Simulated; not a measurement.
**TiSeS (model structure) sheet: optical absorption**

Wanted: the polarisability per area and the absorbance of a TiSeS (model structure) sheet. The cell was made here by substitution or stacking, whether or not such a phase is known.

Calculated with an electronic-structure code; DFT, PBE, plane-wave PAW, default files, scalar-relativistic, independent-particle optical response without local fields.

## (1) The starting structure

The cell holds 3 atoms: 1 Se, 1 Ti and 1 S. Its edges and angles: a = 3.417 Å, b = 3.417 Å, c = 29.722 Å, α = 90.0°, β = 90.0°, γ = 120.0°. The Se of the upper face replaced by S in a single layer of TiSe2. Vacuum lies along c. The height across the vacuum is the one that the program set for its solve, not the one typed.

## (2) Relaxation

The structure was built or cut out here, so it is relaxed before any spectrum is computed.

This step: DFT, PBE, plane-wave PAW, default files, scalar-relativistic, relaxation.

The input, input.yaml:

```yaml
crystal:
  lattice:
    - [3.41666, 0.0, 0.0]
    - [-1.70833, 2.95891436, 0.0]
    - [0.0, 0.0, 19.0644416]
  atoms:
    - { symbol: Se, position: [0.66666667, 0.33333333, 0.4223419] }
    - { symbol: Ti, position: [0.33333333, 0.66666667, 0.5] }
    - { symbol: S, position: [0.0, 0.0, 0.5776581] }
  periodic: [true, true, false]
kpoints:
  mp_grid: { grid: [9, 9, 1] }
scf:
  occupations: { method: fermi_dirac, width: 0.05 }
hamiltonian:
  xc: pbe
  pseudopotentials: { kind: paw }
output:
  forces: true
  stress: true
relax:
  f_tol: 0.02
  max_steps: 50
  cell: {}
```

The run is started by

```sh
$ dft run input.yaml --threads 4 --pin off --max-ram 8192MiB --backend cpu --events-out ev --progress --plain --runs-dir out
```

Numbers of over 12 decimals in the logs are rounded to 6 here.

What it wrote:

```text
Warning: crystal.periodic: the lattice vector that does not repeat stood 0.000° off the slab's normal, 19.064 Å along it as the deck builds it. The run solves the slab on a vector along the normal, 29.722 Å long, with every atom where it was (on the deck's vector they left 16.10 Å outside them, and the widest stretch free of ions among them is 1.48 Å). A fractional position that the run reports is one of the run's ce [...]
crystal.periodic: the lattice vector that does not repeat stood 0.000° off the slab's normal, 19.064 Å along it as the deck builds it. The run solves the slab on a vector along the normal, 29.722 Å long, with every atom where it was (on the deck's vector they left 16.10 Å outside them, and the widest stretch free of ions among them is 1.48 Å). A fractional position that the run reports is one of the run's cell, which [...]
Engine: dft, x86_64-unknown-linux-gnu
Pseudopotentials: kind: paw
Pseudopotential: Se, paw, valence charge 16, recommended cutoff 420 eV (normal), Se.paw
Pseudopotential: Ti, paw, valence charge 12, recommended cutoff 420 eV (normal), Ti.paw
Pseudopotential: S, paw, valence charge 6, recommended cutoff 420 eV (normal), S.paw
Functional definition: PBE
  parameter kappa = 0.804
  parameter beta = 0.066725
  exchange = pbe_x(kappa = kappa, mu = beta*pi^2/3)
  correlation = pbe_c(beta = beta)
Crystal: 3 atoms, lattice volume = 300.478 Å³
Basis set: ecut = 420 eV, 5847 PW (Γ), exchange–correlation on 48×48×400 points (8 copies of the dense FFT grid, shifted against one another)
Bands: 21, of which v1, the nominal top of the filled ones, is band 17 counted from 1 (16 counted from 0)
Symmetry: 6 space group operations
Space group: P3m1 (ITA 156), of the structure as read, at distance tolerance 6.7e-5 Å
k-points: 12 of 81 (time reversal used)
Non-local potential: Se, projectors of the file, l = 0: 2, l = 1: 2, l = 2: 3, l = 3: 1
Non-local potential: Ti, projectors of the file, l = 0: 3, l = 1: 2, l = 2: 3, l = 3: 1
Non-local potential: S, projectors of the file, l = 0: 2, l = 1: 2, l = 2: 2
PAW form: soft (Blöchl's): semilocal exchange-correlation on the pseudo side does not see the compensation charge
PAW one-centre angular grid: Se, 590 points (default); XC on 64 Gauss nodes
PAW one-centre angular grid: Ti, 590 points (default); XC on 64 Gauss nodes
PAW one-centre angular grid: S, 110 points (default); XC on 64 Gauss nodes
Initial density: superposition of atomic densities (neutral atoms: chi_scale 0, normalization atom), corrected by the library's trained network
Initial wavefunctions: pseudopotential atomic-orbital guess
Functional: x = pbe(κ = 0.804, μ = 0.219515), c = pbe(β = 0.066725)
SCF iter   1: F=—  HF=-8874.303618 eV  |F-HF|=—  |Δ(HF+E_count)|=         —  Δρ=1.47e-3  dr2=6.96e-2  ethr=1.77e-3  ⟨swp⟩=11.7  Hψ=1740  notcnv=0
preconditioner: auto → LDOS  [insulator: Δε(μ)=0.337 eV  Ē_g=6.969 eV  σ=0.050 eV  W_gap=0.69  n_scr=16 (ndim 8)  ℏωp=8.6 eV  f_vac=0.773  D(μ)=0.71/eV (n_scr^D=6)  ε∞_Penn≈2.5  β→1.0]
SCF iter   2: F=—  HF=-8874.325493 eV  |F-HF|=—  |Δ(HF+E_count)|=   2.19e-2  Δρ=3.10e-3  dr2=3.10e-1  ethr=2.05e-4  ⟨swp⟩=4.0  Hψ=550  notcnv=0  recentre
SCF iter   3: F=—  HF=-8874.298841 eV  |F-HF|=—  |Δ(HF+E_count)|=   2.67e-2  Δρ=3.72e-4  dr2=2.72e-3  ethr=2.05e-4  ⟨swp⟩=2.8  Hψ=383  notcnv=0
SCF iter   4: F=—  HF=-8874.299136 eV  |F-HF|=—  |Δ(HF+E_count)|=   2.96e-4  Δρ=1.68e-4  dr2=1.14e-4  ethr=7.99e-6  ⟨swp⟩=3.1  Hψ=444  notcnv=0
SCF iter   5: F=—  HF=-8874.299112 eV  |F-HF|=—  |Δ(HF+E_count)|=   2.43e-5  Δρ=4.95e-5  dr2=7.40e-6  ethr=3.35e-7  ⟨swp⟩=3.1  Hψ=474  notcnv=0
SCF iter   6: F=—  HF=-8874.299044 eV  |F-HF|=—  |Δ(HF+E_count)|=   6.80e-5  Δρ=3.53e-5  dr2=7.46e-6  ethr=2.18e-8  ⟨swp⟩=3.1  Hψ=545  notcnv=0
SCF iter   7: F=—  HF=-8874.299044 eV  |F-HF|=—  |Δ(HF+E_count)|=   4.69e-7  Δρ=5.94e-6  dr2=2.04e-7  ethr=2.18e-8  ⟨swp⟩=3.3  Hψ=527  notcnv=0
SCF iter   8: F=-8874.299045 eV  HF=-8874.299045 eV  |F-HF|=1.03e-7  |Δ(HF+E_count)|=   2.70e-7  Δρ=2.70e-6  dr2=5.44e-8  ethr=2.94e-10  ⟨swp⟩=7.2  Hψ=1147  notcnv=0
SCF 1 converged in 8 iterations: F = -8874.299045 eV  dr2 = 5.44e-8
  greatest PAW one-centre occupation: 1.000 electrons in one spin orbital (limit 2), on the Se atom at site 0 (counted from 0), in its partial waves of l = 2
relax step   1: F+E_penalty+E_count = -8874.29904477 eV  Δ(F+E_penalty+E_count) = +0.000e0 eV  max|allowed force component| = 2.055e0 eV/Å  Δτ_max = 0.0000 Å  P = +2.590 N/m  Ω = 300.478 Å³  fix = [c, alpha, beta]  reactions: c +0.000 N/m  (8 SCF iters, dr2 threshold 1.00e-7 eV, accepted)
Crystal: 3 atoms, lattice volume = 308.777 Å³
Basis set: ecut = 420 eV, 6009 PW (Γ), exchange–correlation on 48×48×400 points (8 copies of the dense FFT grid, shifted against one another)
Initial density: handed on by an earlier stage of this run
Initial wavefunctions: those handed on with the density
iter 1 solved again at ethr=3.23e-4 eV; its pass at ethr=3.10e-3 eV (dr2=1.10e-1 eV) is discarded
SCF iter   1: F=—  HF=-8874.473968 eV  |F-HF|=—  |Δ(HF+E_count)|=         —  Δρ=3.86e-3  dr2=1.10e-1  ethr=3.23e-4  ⟨swp⟩=1.8  Hψ=2007  notcnv=0
preconditioner: auto → LDOS  [insulator: Δε(μ)=0.363 eV  Ē_g=6.855 eV  σ=0.050 eV  W_gap=0.70  n_scr=16 (ndim 8)  ℏωp=8.5 eV  f_vac=0.772  D(μ)=0.72/eV (n_scr^D=6)  ε∞_Penn≈2.5  β→1.0]
SCF iter   2: F=—  HF=-8874.547805 eV  |F-HF|=—  |Δ(HF+E_count)|=   7.38e-2  Δρ=7.56e-3  dr2=9.72e-1  ethr=3.23e-4  ⟨swp⟩=4.8  Hψ=638  notcnv=0  recentre
SCF iter   3: F=—  HF=-8874.465505 eV  |F-HF|=—  |Δ(HF+E_count)|=   8.23e-2  Δρ=2.10e-3  dr2=3.27e-2  ethr=3.23e-4  ⟨swp⟩=4.0  Hψ=540  notcnv=0
SCF iter   4: F=—  HF=-8874.463556 eV  |F-HF|=—  |Δ(HF+E_count)|=   1.95e-3  Δρ=4.14e-4  dr2=3.64e-4  ethr=9.62e-5  ⟨swp⟩=2.5  Hψ=372  notcnv=0
SCF iter   5: F=—  HF=-8874.463589 eV  |F-HF|=—  |Δ(HF+E_count)|=   3.29e-5  Δρ=1.04e-4  dr2=7.30e-5  ethr=1.07e-6  ⟨swp⟩=3.5  Hψ=542  notcnv=0
SCF iter   6: F=—  HF=-8874.463490 eV  |F-HF|=—  |Δ(HF+E_count)|=   9.86e-5  Δρ=4.62e-5  dr2=4.68e-6  ethr=2.15e-7  ⟨swp⟩=2.8  Hψ=398  notcnv=0
SCF iter   7: F=—  HF=-8874.463496 eV  |F-HF|=—  |Δ(HF+E_count)|=   5.29e-6  Δρ=1.11e-5  dr2=3.94e-7  ethr=1.38e-8  ⟨swp⟩=3.8  Hψ=566  notcnv=0
SCF iter   8: F=-8874.463497 eV  HF=-8874.463496 eV  |F-HF|=2.70e-7  |Δ(HF+E_count)|=   6.21e-7  Δρ=3.39e-6  dr2=3.43e-8  ethr=8.82e-10  ⟨swp⟩=6.8  Hψ=1044  notcnv=0
SCF 2 converged in 8 iterations: F = -8874.463497 eV  dr2 = 3.43e-8
relax step   2: F+E_penalty+E_count = -8874.46349662 eV  Δ(F+E_penalty+E_count) = -1.645e-1 eV  max|allowed force component| = 3.505e-1 eV/Å  Δτ_max = 0.0786 Å  P = +0.019 N/m  Ω = 308.777 Å³  energy of the carried Pulay correction = -1.198e-4 eV  fix = [c, alpha, beta]  reactions: c +0.000 N/m  (8 SCF iters, dr2 threshold 3.00e-7 eV, accepted)
Crystal: 3 atoms, lattice volume = 311.331 Å³
Basis set: ecut = 420 eV, 6057 PW (Γ), exchange–correlation on 48×48×400 points (8 copies of the dense FFT grid, shifted against one another)
iter 1 solved again at ethr=2.98e-5 eV; its pass at ethr=3.10e-3 eV (dr2=1.01e-2 eV) is discarded
SCF iter   1: F=—  HF=-8874.469126 eV  |F-HF|=—  |Δ(HF+E_count)|=         —  Δρ=1.24e-3  dr2=1.11e-2  ethr=2.98e-5  ⟨swp⟩=3.2  Hψ=1901  notcnv=0
preconditioner: auto → LDOS  [insulator: Δε(μ)=0.400 eV  Ē_g=6.822 eV  σ=0.050 eV  W_gap=0.71  n_scr=16 (ndim 8)  ℏωp=8.4 eV  f_vac=0.774  D(μ)=0.73/eV (n_scr^D=6)  ε∞_Penn≈2.5  β→1.0]
SCF iter   2: F=—  HF=-8874.469296 eV  |F-HF|=—  |Δ(HF+E_count)|=   1.69e-4  Δρ=1.15e-3  dr2=1.25e-2  ethr=2.98e-5  ⟨swp⟩=2.2  Hψ=405  notcnv=0
SCF iter   3: F=—  HF=-8874.467864 eV  |F-HF|=—  |Δ(HF+E_count)|=   1.43e-3  Δρ=2.17e-4  dr2=2.22e-4  ethr=2.98e-5  ⟨swp⟩=2.2  Hψ=372  notcnv=0
SCF iter   4: F=—  HF=-8874.467769 eV  |F-HF|=—  |Δ(HF+E_count)|=   9.56e-5  Δρ=1.26e-4  dr2=1.96e-4  ethr=6.53e-7  ⟨swp⟩=3.0  Hψ=414  notcnv=0
SCF iter   5: F=—  HF=-8874.467756 eV  |F-HF|=—  |Δ(HF+E_count)|=   1.31e-5  Δρ=3.29e-5  dr2=1.63e-5  ethr=5.77e-7  ⟨swp⟩=2.4  Hψ=306  notcnv=0
SCF iter   6: F=—  HF=-8874.467756 eV  |F-HF|=—  |Δ(HF+E_count)|=   6.55e-7  Δρ=1.14e-5  dr2=4.25e-7  ethr=4.80e-8  ⟨swp⟩=2.8  Hψ=386  notcnv=0
SCF iter   7: F=-8874.467757 eV  HF=-8874.467757 eV  |F-HF|=1.44e-7  |Δ(HF+E_count)|=   1.10e-6  Δρ=3.65e-6  dr2=5.08e-8  ethr=8.82e-10  ⟨swp⟩=6.7  Hψ=1072  notcnv=0
SCF 3 converged in 7 iterations: F = -8874.467757 eV  dr2 = 5.08e-8
relax step   3: F+E_penalty+E_count = -8874.46775750 eV  Δ(F+E_penalty+E_count) = -4.261e-3 eV  max|allowed force component| = 1.462e-1 eV/Å  Δτ_max = 0.0356 Å  P = +0.182 N/m  Ω = 311.331 Å³  energy of the carried Pulay correction = -1.560e-4 eV  fix = [c, alpha, beta]  reactions: c +0.000 N/m  (7 SCF iters, dr2 threshold 3.00e-7 eV, accepted)
[...]
relax step   4: F+E_penalty+E_count = -8874.46934276 eV  Δ(F+E_penalty+E_count) = -1.585e-3 eV  max|allowed force component| = 7.236e-3 eV/Å  Δτ_max = 0.0142 Å  P = +0.024 N/m  Ω = 310.451 Å³  energy of the carried Pulay correction = -1.435e-4 eV  fix = [c, alpha, beta]  reactions: c +0.000 N/m  (6 SCF iters, dr2 threshold 3.00e-7 eV, accepted)
Initial wavefunctions: pseudopotential atomic-orbital guess (no wavefunctions were taken with the density)
iter 1 solved again at ethr=1.17e-6 eV; its pass at ethr=3.10e-3 eV (dr2=3.99e-4 eV) is discarded
SCF iter   1: F=—  HF=-8874.463158 eV  |F-HF|=—  |Δ(HF+E_count)|=         —  Δρ=2.09e-4  dr2=3.38e-6  ethr=1.17e-6  ⟨swp⟩=4.8  Hψ=2513  notcnv=0
preconditioner: auto → LDOS  [insulator: Δε(μ)=0.359 eV  Ē_g=6.826 eV  σ=0.050 eV  W_gap=0.70  n_scr=16 (ndim 8)  ℏωp=8.4 eV  f_vac=0.773  D(μ)=0.73/eV (n_scr^D=6)  ε∞_Penn≈2.5  β→1.0]
SCF iter   2: F=—  HF=-8874.469475 eV  |F-HF|=—  |Δ(HF+E_count)|=   6.32e-3  Δρ=6.74e-6  dr2=2.05e-6  ethr=9.94e-9  ⟨swp⟩=4.5  Hψ=637  notcnv=0
SCF iter   3: F=—  HF=-8874.469448 eV  |F-HF|=—  |Δ(HF+E_count)|=   2.71e-5  Δρ=1.47e-5  dr2=4.13e-6  ethr=6.02e-9  ⟨swp⟩=3.0  Hψ=385  notcnv=0
SCF iter   4: F=—  HF=-8874.469472 eV  |F-HF|=—  |Δ(HF+E_count)|=   2.46e-5  Δρ=4.56e-6  dr2=1.03e-7  ethr=6.02e-9  ⟨swp⟩=2.5  Hψ=340  notcnv=0
SCF iter   5: F=—  HF=-8874.469474 eV  |F-HF|=—  |Δ(HF+E_count)|=   1.54e-6  Δρ=1.37e-6  dr2=1.26e-8  ethr=3.02e-10  ⟨swp⟩=3.7  Hψ=565  notcnv=0
SCF iter   6: F=—  HF=-8874.469474 eV  |F-HF|=—  |Δ(HF+E_count)|=   1.86e-7  Δρ=4.35e-7  dr2=4.00e-9  ethr=3.71e-11  ⟨swp⟩=2.8  Hψ=418  notcnv=0
SCF iter   7: F=—  HF=-8874.469474 eV  |F-HF|=—  |Δ(HF+E_count)|=   1.50e-7  Δρ=1.70e-7  dr2=2.70e-10  ethr=1.18e-11  ⟨swp⟩=2.3  Hψ=327  notcnv=0
SCF iter   8: F=-8874.469474 eV  HF=-8874.469474 eV  |F-HF|=4.09e-9  |Δ(HF+E_count)|=   4.24e-8  Δρ=3.00e-8  dr2=1.17e-11  ethr=1.00e-12  ⟨swp⟩=7.8  Hψ=1616  notcnv=0
SCF 5 converged in 8 iterations: F = -8874.469474 eV  dr2 = 1.17e-11
relax step   5: F+E_penalty+E_count = -8874.46947406 eV  Δ(F+E_penalty+E_count) = -1.313e-4 eV  max|allowed force component| = 7.261e-3 eV/Å  Δτ_max = 0.0000 Å  P = +0.023 N/m  Ω = 310.451 Å³  fix = [c, alpha, beta]  reactions: c +0.000 N/m  stress off target by 2.33e-2 N/m on what of the cell is left free  SCF on the basis re-selected at this cell (its energy is not comparable with the rows above)  (8 SCF iters)
basis re-selected at this cell: Δ(F+E_penalty+E_count) = -1.313e-4 eV, ΔP = -0.001 N/m vs the last step (what re-selecting the basis moved, of the pressure what is left beyond the Pulay correction that the steps carried, after the strain that the cell walked since its last selection, with what the two solves' SCF thresholds leave and, on support functions, any second-order correction that the steps lacked; it is no m [...]
SCF converged after 8 iterations
Free energy (F): -8874.469474 eV
Harris-Foulkes:  -8874.469474 eV  (|F-HF|=4.09e-9)
Internal energy: -8874.463631 eV  (E = F + TS)
E sigma→0 (E₀):  -8874.466552 eV
Entropy (-TS):   -0.005843 eV (-1.948 meV/atom)
Fermi energy:    -5.455056 eV
--- Per-component energies (eV) ---
  E_band       = -1059.667786
  E_kinetic    = 496.646214
  E_local      = -63689.964789  (includes V_loc(G=0)·N_el)
  E_nonlocal   = -561.121808
  E_hartree    = 31478.882691
  E_xc         = -299.314179
  E_vxc        = -308.184885  (∫ρ·V_xc dr)
  E_paw        = -3557.931820  (= ΣΔE_a)
  E_vpaw       = 45.192629  (= ΣTr[D̂ρ^β])
  E_aug_tail   = -0.000482  (compensation charges beyond the density's cutoff)
  E_ewald      = 27258.340542
  E_smearing   = -0.005843  (= −TS)
  E_closure    = -0.000000  (closes the sum)
  Σ components = -8874.469474   (vs F -8874.469474, Δ=0.00e0)
--- Forces (eV/Å), atoms counted from 1 ---
  atom   1  Se     0.00000000    -0.00000000     0.00456375
  atom   2  Ti    -0.00000000     0.00000000    -0.00726115
  atom   3  S     -0.00000000     0.00000000     0.00269724
  max |Σ_I F_I| component: 1.61e-7 eV/Å
--- 2D stress c σ (N/m, compression-positive) ---
        0.023260       0.000000       0.000000
        0.000000       0.023260       0.000000
        0.000000       0.000000       0.000000
  P = ½ c Tr σ = 0.0233 N/m
--- Relaxed structure (4 steps of the walk, 4 accepted, 1 SCFs on fresh bases) ---
  F+E_penalty+E_count = -8874.46947406 eV   max|allowed force component| = 7.261e-3 eV/Å   (the final SCF, on the basis selected at the relaxed cell)
  cell:  # Å, volume = 310.4512 Å³
    - [3.472899, 0.0, 0]
    - [-1.736449, 3.007619, 0]
    - [0, 0, 29.722033]
  atoms:
    - { symbol: Se, position: [0.666667, 0.333333, 0.269172] }
    - { symbol: Ti, position: [0.333333, 0.666667, 0.323955] }
    - { symbol: S, position: [0, 0, 0.369010] }
```

Run time: 12 s. Hardware: 4 threads of AMD EPYC 7R43, shared host; peak memory 0.63 GiB.

With the open boundary the program solves in a cell lengthened to 29.7 Å along the normal; volumes below are of that cell.

Relaxation path:

| step | energy less that of the first step (eV) | largest force component (eV/Å) | volume (Å³) |
| --- | --- | --- | --- |
| 1 | 0.0000 | 2.0548 | 300.48 |
| 2 | -0.1645 | 0.3505 | 308.78 |
| 3 | -0.1687 | 0.1462 | 311.33 |
| 4 | -0.1703 | 0.0072 | 310.45 |
| 5* | -0.1704 | 0.0073 | 310.45 |

Relaxation steps marked * repeat the geometry before them on a plane-wave basis chosen anew for their cell, so energy and pressure can jump there.

Forces are held to the 6 operations that the run works with; a distortion that breaks them can't arise in this run.

| cell as run | before | after | change |
| --- | --- | --- | --- |
| a (Å) | 3.417 | 3.473 | +1.6 % |
| b (Å) | 3.417 | 3.473 | +1.6 % |

The atoms that moved most (Å, along periodic axes as changes of fractional coordinates times the final cell, across vacuum about the mean position):

| atom | dx | dy | dz | length |
| --- | --- | --- | --- | --- |
| Ti2 | 0.000 | 0.000 | 0.096 | 0.096 |
| Se1 | 0.000 | 0.000 | -0.051 | 0.051 |
| S3 | 0.000 | 0.000 | -0.045 | 0.045 |

Final coordinates:

```cif
data_structure
_symmetry_space_group_name_H-M 'P 1'
_symmetry_Int_Tables_number 1
_cell_length_a 3.4729
_cell_length_b 3.4729
_cell_length_c 29.7220
_cell_angle_alpha 90.000
_cell_angle_beta 90.000
_cell_angle_gamma 120.000
_cell_volume 310.45
loop_
_atom_site_label
_atom_site_type_symbol
_atom_site_fract_x
_atom_site_fract_y
_atom_site_fract_z
_atom_site_occupancy
Se1 Se 0.66667 0.33333 0.26917 1
Ti2 Ti 0.33333 0.66667 0.32395 1
S3 S 0.00000 0.00000 0.36901 1
```

The relaxation ends with a largest force component of 0.0073 eV/Å.

(Continued in part 2 of 2.)

[Logs are printed without paths, hosts, clocks, repeated set-up lines and the standing remarks that a program may print on its own settings, such as how far it seeks lower states.]

[Hosts, paths, dates, database ids (printed as entryN), source tags and the programs' standing remarks are cut or masked in the printed files.]
